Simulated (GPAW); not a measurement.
Consider GeS (Pnma).

```
Ge S
1.0
    10.48100    0.00000    0.00000
     0.00000    3.64600    0.00000
     0.00000    0.00000    4.29900
Ge S
4 4
Direct
  0.87790 0.75000 0.87230
  0.62210 0.25000 0.37230
  0.37790 0.75000 0.62770
  0.12210 0.25000 0.12770
  0.15050 0.75000 0.49770
  0.34950 0.25000 0.99770
  0.65050 0.75000 0.00230
  0.84950 0.25000 0.50230
```

Absorber: atom 5, with 2 Ge at 2.44 Å and 1 Ge at 2.45 Å (distorted pyramidal, site symmetry m). Method: GPAW, PBE, full core hole (charged cell), 16-atom cell with 5.6 Å between holes, 5×5×3 k points, dipole transitions, Gaussian full width 0.9 eV up to 4 eV, rising linearly to 3.5 eV at 25 eV.

Predict the near-edge structure at the S K edge.

Main maxima up to 24 eV above the zero (height): 1.9 eV (2.43), 8.5 eV (0.86), 11.9 eV (0.90) and 18.9 eV (0.97). A K edge sees empty p states on the absorber. The total-energy difference plus the lowest empty eigenvalue puts the zero at 2483.37 eV. One term is added: -16.94 eV, since the hole is spin-paired here and a spin-polarised one costs that much less in the free atom (computed apart). The photon energy is then 2466.43 eV. The functional and the charged cell's background leave an error of a few eV in such absolute values.

The S K spectrum (energy from the lowest empty level; intensity scaled to a mean of 1 over the first 20 eV; polarised curves are means over the symmetry-equivalent atoms):

```csv
E (eV),isotropic,ε ∥ x,ε ∥ y,ε ∥ z
-2.0,0.00,0.00,0.00,0.00
-1.5,0.00,0.00,0.00,0.00
-1.0,0.00,0.00,0.00,0.00
-0.5,0.05,0.04,0.06,0.06
0.0,0.44,0.30,0.58,0.43
0.5,1.35,1.02,1.71,1.33
1.0,2.01,1.72,2.24,2.07
1.5,2.23,1.82,2.37,2.49
2.0,2.43,1.86,2.76,2.66
2.5,1.91,1.66,2.16,1.91
3.0,1.41,1.51,1.45,1.27
3.5,1.30,1.49,1.34,1.08
4.0,1.07,1.36,1.15,0.70
4.5,0.85,1.06,0.91,0.58
5.0,0.68,0.68,0.73,0.64
5.5,0.57,0.48,0.56,0.66
6.0,0.52,0.52,0.47,0.57
6.5,0.54,0.66,0.45,0.50
7.0,0.61,0.81,0.52,0.50
7.5,0.73,0.91,0.73,0.55
8.0,0.83,0.89,0.98,0.62
8.5,0.86,0.82,1.07,0.69
9.0,0.83,0.74,0.99,0.75
9.5,0.79,0.70,0.85,0.81
10.0,0.78,0.72,0.74,0.88
10.5,0.81,0.81,0.67,0.95
11.0,0.86,0.89,0.67,1.01
11.5,0.89,0.91,0.72,1.04
12.0,0.90,0.87,0.77,1.04
12.5,0.89,0.81,0.82,1.03
13.0,0.87,0.77,0.84,0.98
13.5,0.85,0.76,0.85,0.94
14.0,0.84,0.75,0.85,0.91
14.5,0.83,0.75,0.86,0.89
15.0,0.84,0.77,0.88,0.87
15.5,0.86,0.82,0.90,0.85
16.0,0.88,0.88,0.91,0.84
16.5,0.90,0.95,0.91,0.83
17.0,0.92,1.01,0.91,0.83
17.5,0.94,1.05,0.91,0.84
18.0,0.95,1.06,0.93,0.87
18.5,0.97,1.05,0.95,0.91
19.0,0.97,1.01,0.96,0.94
19.5,0.96,0.96,0.96,0.97
20.0,0.95,0.92,0.94,0.99
20.5,0.92,0.88,0.90,0.99
21.0,0.90,0.85,0.87,0.98
21.5,0.87,0.83,0.83,0.95
22.0,0.84,0.82,0.80,0.91
22.5,0.82,0.81,0.77,0.87
23.0,0.80,0.81,0.74,0.84
23.5,0.78,0.81,0.73,0.82
24.0,0.78,0.81,0.72,0.81
24.5,0.78,0.81,0.73,0.82
25.0,0.79,0.80,0.74,0.83
25.5,0.79,0.79,0.74,0.84
26.0,0.80,0.78,0.76,0.85
26.5,0.79,0.76,0.77,0.85
27.0,0.78,0.74,0.78,0.83
27.5,0.78,0.72,0.80,0.81
28.0,0.77,0.70,0.82,0.78
28.5,0.76,0.69,0.83,0.76
29.0,0.76,0.70,0.84,0.73
29.5,0.76,0.72,0.85,0.71
```

The holes are only 5.6 Å apart, so the shape is probably not converged with cell size; no larger cell was run here. The mesh is coarse (0.23 Å⁻¹ between points), so small maxima may be mesh ripples. The structure is a published determination, not relaxed.

Run times and hardware (GPAW, PBE, GeS, cutoff 430 eV), all on 4 MPI ranks of Arm Neoverse V2, shared host:

| run | atoms | k-mesh | spectrum's k-mesh | empty bands | core hole | wall time |
| --- | --- | --- | --- | --- | --- | --- |
| SCF | 8 | 3×7×6 | – | – | – | 30 s |
| core-level spectrum | 16 | 3×3×2 | 5×5×3 | 198 | FCH | 6.4 min |

[Banner, clock and machine lines of the logs are left out without a mark of their own.]

[Logs are printed without paths, hosts, clocks, repeated set-up lines and the standing remarks that a program may print on its own settings, such as how far it seeks lower states.]

[Hosts, paths, dates, database ids (printed as entryN), source tags and the programs' standing remarks are cut or masked in the printed files.]

[Lists of maxima count a maximum above −3 eV only where it reaches 4 % of the highest in the window and stands out from its surroundings by 2 % of it (1.5 % where it reaches 55 %); shoulders and weaker maxima are passed over, and of the rest the first, up to two pre-edge ones and the few strongest are named.]
